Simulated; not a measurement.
# Magnetocrystalline anisotropy of EuZn2P2

Wanted: the anisotropy energy of EuZn2P2 on more than one mesh.

Main program and level: unnamed code; LDA with U = 6 eV on Eu f; plane-wave spin-polarised DFT, collinear, default PAW files, self-consistent single point.

Most raw output is cut from this account.

### Step 1. The structure

The structure is trigonal, space group P-3m1 (No. 164). Conventional cell: a = 4.064 Å, b = 4.064 Å, c = 6.911 Å, α = 90.00°, β = 90.00°, γ = 120.00°. Nearest to Eu lie 6 P at 3.00 Å. Nearest to Zn lie 4 P at 2.44 to 2.51 Å. Nearest to P lie 4 Zn at 2.44 to 2.51 Å and 3 Eu at 3.00 Å. Farther neighbours are not listed.

### Step 2. Self-consistent state

The anisotropy is taken about the ferromagnetic state from the start «ferro +», the lowest with moments of 2 typed orders that finished; other orders were not tried. Wavevectors q are in fractions of the reciprocal vectors of the smallest cell of the crystal, not of the conventional one.

File input.yaml:

```yaml
crystal:
  lattice:
    - [4.0641881185, 0.0, 0.0]
    - [-2.0320940593, 3.5196901564, 0.0]
    - [0.0, 0.0, 6.91072704]
  atoms:
    - { symbol: Eu, position: [0.0, 0.0, 0.0], spin: 7.0 }
    - { symbol: Zn, position: [0.66666667, 0.33333333, 0.36594143] }
    - { symbol: Zn, position: [0.33333333, 0.66666667, 0.63405857] }
    - { symbol: P, position: [0.66666667, 0.33333333, 0.72976618] }
    - { symbol: P, position: [0.33333333, 0.66666667, 0.27023382] }
magnetization:
  spin_polarized: true
kpoints:
  mp_grid: { grid: [12, 12, 8] }
hamiltonian:
  xc: lda
  hubbard: { sites: [{ species: Eu, l: f, u_eff: 6.0 }] }
scf:
  occupations: { method: fermi_dirac, width: 0.1 }
checkpoint:
  write: ground.run
  compress: false
  write_wavefunctions: false
  write_every: 100000
```

Started as:

```sh
> dft run input.yaml --threads 4 --pin off --max-ram 8192MiB --backend cpu --events-out ev --progress --plain --runs-dir out
```

Elapsed: 33 s, on 4 threads of Arm Neoverse V2, shared host; peak memory 1.1 GiB; 2.1 min of CPU time.

Site moment by atom:

| atom | site moment (μB) |
| --- | --- |
| Eu1 | 6.85 |
| Zn2 | 0.00 |
| Zn3 | 0.00 |
| P4 | -0.02 |
| P5 | -0.02 |

### Step 3. Anisotropy on a 14×14×8 mesh

Without spin–orbit coupling the computed energy does not depend on the moments' direction. This run adds it in second variation and turns the moments along several directions.

input.yaml, as its differences from that of step 2:

```diff
@@ -6,3 +6,3 @@
   atoms:
-    - { symbol: Eu, position: [0.0, 0.0, 0.0], spin: 7.0 }
+    - { symbol: Eu, position: [0.0, 0.0, 0.0], spin: 6.9 }
     - { symbol: Zn, position: [0.66666667, 0.33333333, 0.36594143] }
@@ -20,6 +20,9 @@
   occupations: { method: fermi_dirac, width: 0.1 }
+  lower_state_search: "off"
+output:
+  eigenstates:
+    nscf_kmesh: { grid: [14, 14, 8] }
+    top_band: c78
+    magnetocrystalline_anisotropy: {}
 checkpoint:
-  write: ground.run
-  compress: false
-  write_wavefunctions: false
-  write_every: 100000
+  read: ground.run
```

The job ended after 77 s (4 threads; peak memory 2.2 GiB).

Read from the output:

* free energy: -16513.4975 eV
* gap by band count: 0.1313 eV
* magnetization: 7.000 μB
* symmetry operations: 12
* final state: ferromagnetic
* electrons in the Hubbard shells: 6.974 electrons
* kernel scale: 1.007
* Goldstone residual: 0.009060
* uniaxial constants K1, K2: -0.06876, -0.004357 meV
* K1, K2 by tetrahedra: -0.06504, -0.005818 meV

Force theorem, second variation; meV a cell from the first direction. Anisotropy, by row:

| x | y | z | energy (meV) | energy tetrahedra (meV) | beyond first order (meV) | spread (meV) | spread tetrahedra (meV) | on atom Eu1 (meV) | on atom Zn2 (meV) | on atom Zn3 (meV) | on atom P4 (meV) | on atom P5 (meV) |
| --- | --- | --- | --- | --- | --- | --- | --- | --- | --- | --- | --- | --- |
| 0 | 0 | 1 | 0 | 0 | 0.1915 | 0 | 0 | 0 | 0 | 0 | 0 | 0 |
| 1 | 0 | 0 | -0.07312 | -0.07086 | 0.1508 | 0.01444 | 0.01964 | -0.05182 | -0.00563 | -0.00563 | -0.002899 | -0.002899 |
| 0.866 | 0.5 | 0 | -0.07311 | -0.07085 | 0.1508 | 0.0146 | 0.01974 | -0.0518 | -0.00563 | -0.00563 | -0.002899 | -0.002899 |
| 0.7071 | 0 | 0.7071 | -0.03547 | -0.03397 | 0.1343 | 0.01235 | 0.01528 | -0.02459 | -0.002738 | -0.002738 | -0.001361 | -0.001361 |
| 0.6124 | 0.3535 | 0.7071 | -0.03575 | -0.03441 | 0.1326 | 0.008145 | 0.01233 | -0.02482 | -0.002767 | -0.002767 | -0.001428 | -0.001428 |

Energies count from the first direction. The columns «spread» are the scatter between sub-meshes. A cell here is the cell of the run, with 5 atoms. «Beyond first order» is the run's estimate of what its approximation leaves out. The last columns give the parts found on single atoms, which need not add up to the whole.

The directions spread over 0.0731 meV a cell, the easiest of those tried, (1.00, 0.00, 0.00), lying 90° from the conventional c axis. The largest of the run's measures of uncertainty (scatter between sub-meshes where computed, gap between the sums, terms beyond first order) is 0.191 meV.

### Step 4. Anisotropy on a 10×10×6 mesh

Differences of this size are sensitive to the sampling, so the pass is repeated on another mesh.

input.yaml, as its differences from that of step 3:

```diff
@@ -23,3 +23,3 @@
   eigenstates:
-    nscf_kmesh: { grid: [14, 14, 8] }
+    nscf_kmesh: { grid: [10, 10, 6] }
     top_band: c78
```

Run time: 41 s. Hardware: 4 threads; peak memory 1.3 GiB.

This step gave:

```yaml
free_energy: -16513.4975 eV
gap_by_band_count: 0.1313 eV
magnetization: 7.000 μB
symmetry_operations: 12
final_state: ferromagnetic
electrons_in_the_hubbard_shells: 6.974 electrons
kernel_scale: 1.007
goldstone_residual: 0.009034
uniaxial_constants_k1_k2: -0.07018, -0.004261 meV
k1_k2_by_tetrahedra: -0.06410, -0.005911 meV
```

Force theorem, second variation; meV a cell from the first direction. Anisotropy, by row:

| x | y | z | energy (meV) | energy tetrahedra (meV) | beyond first order (meV) | spread (meV) | spread tetrahedra (meV) | on atom Eu1 (meV) | on atom Zn2 (meV) | on atom Zn3 (meV) | on atom P4 (meV) | on atom P5 (meV) |
| --- | --- | --- | --- | --- | --- | --- | --- | --- | --- | --- | --- | --- |
| 0 | 0 | 1 | 0 | 0 | 0.1897 | 0 | 0 | 0 | 0 | 0 | 0 | 0 |
| 1 | 0 | 0 | -0.07445 | -0.07002 | 0.1499 | 0.05241 | 0.0632 | -0.05277 | -0.005542 | -0.005542 | -0.00319 | -0.00319 |
| 0.866 | 0.5 | 0 | -0.07444 | -0.07 | 0.1499 | 0.05265 | 0.06326 | -0.05274 | -0.005542 | -0.005542 | -0.003191 | -0.003191 |
| 0.7071 | 0 | 0.7071 | -0.03616 | -0.03353 | 0.1338 | 0.04233 | 0.04807 | -0.02511 | -0.002693 | -0.002693 | -0.001502 | -0.001502 |
| 0.6124 | 0.3535 | 0.7071 | -0.03646 | -0.03397 | 0.1323 | 0.03812 | 0.044 | -0.02536 | -0.002723 | -0.002723 | -0.001572 | -0.001572 |

The directions spread over 0.0744 meV a cell, the easiest of those tried, (1.00, 0.00, 0.00), lying 90° from the conventional c axis. The largest of the run's measures of uncertainty (scatter between sub-meshes where computed, gap between the sums, terms beyond first order) is 0.190 meV.

### Step 5. Convergence

| mesh | range of energies (meV a cell) | easiest, from c (°) | time |
| --- | --- | --- | --- |
| 10×10×6 | 0.0744 | 90 | 41 s |
| 14×14×8 | 0.0731 | 90 | 77 s |

### Step 6. What came out

```
spread of the directions' energies : 0.0731 meV a cell
largest measure of uncertainty     : 0.191 meV
```

**Reading.** The easy direction is not determined: the directions spread over 0.0731 meV a cell, while its error estimate, its scatter between sub-meshes or the gap between its two sums reaches 0.191 meV. Between the last two meshes the direction of the smeared sum stays and the size goes from 0.0744 to 0.0731 meV.

**Limits.** The dipole–dipole energy is not included. The cell is a computed entry of a database, at its computed volume; whether it is the phase that this substance takes at low temperature was not checked, so the results belong to this structure alone. The 4f shell is half filled, so it carries no orbital moment to first order.

[Logs and program files are shortened in this print: banners, set-up blocks, solver, clock and traceback lines can be left out without a mark of their own.]

[Logs are printed without paths, hosts, clocks, repeated set-up lines and the standing remarks that a program may print on its own settings, such as how far it seeks lower states.]

[Hosts, paths, dates, database ids (printed as entryN), source tags and the programs' standing remarks are cut or masked in the printed files.]

[Where a cell is said to come from a database of computed structures, the database is the Materials Project.]
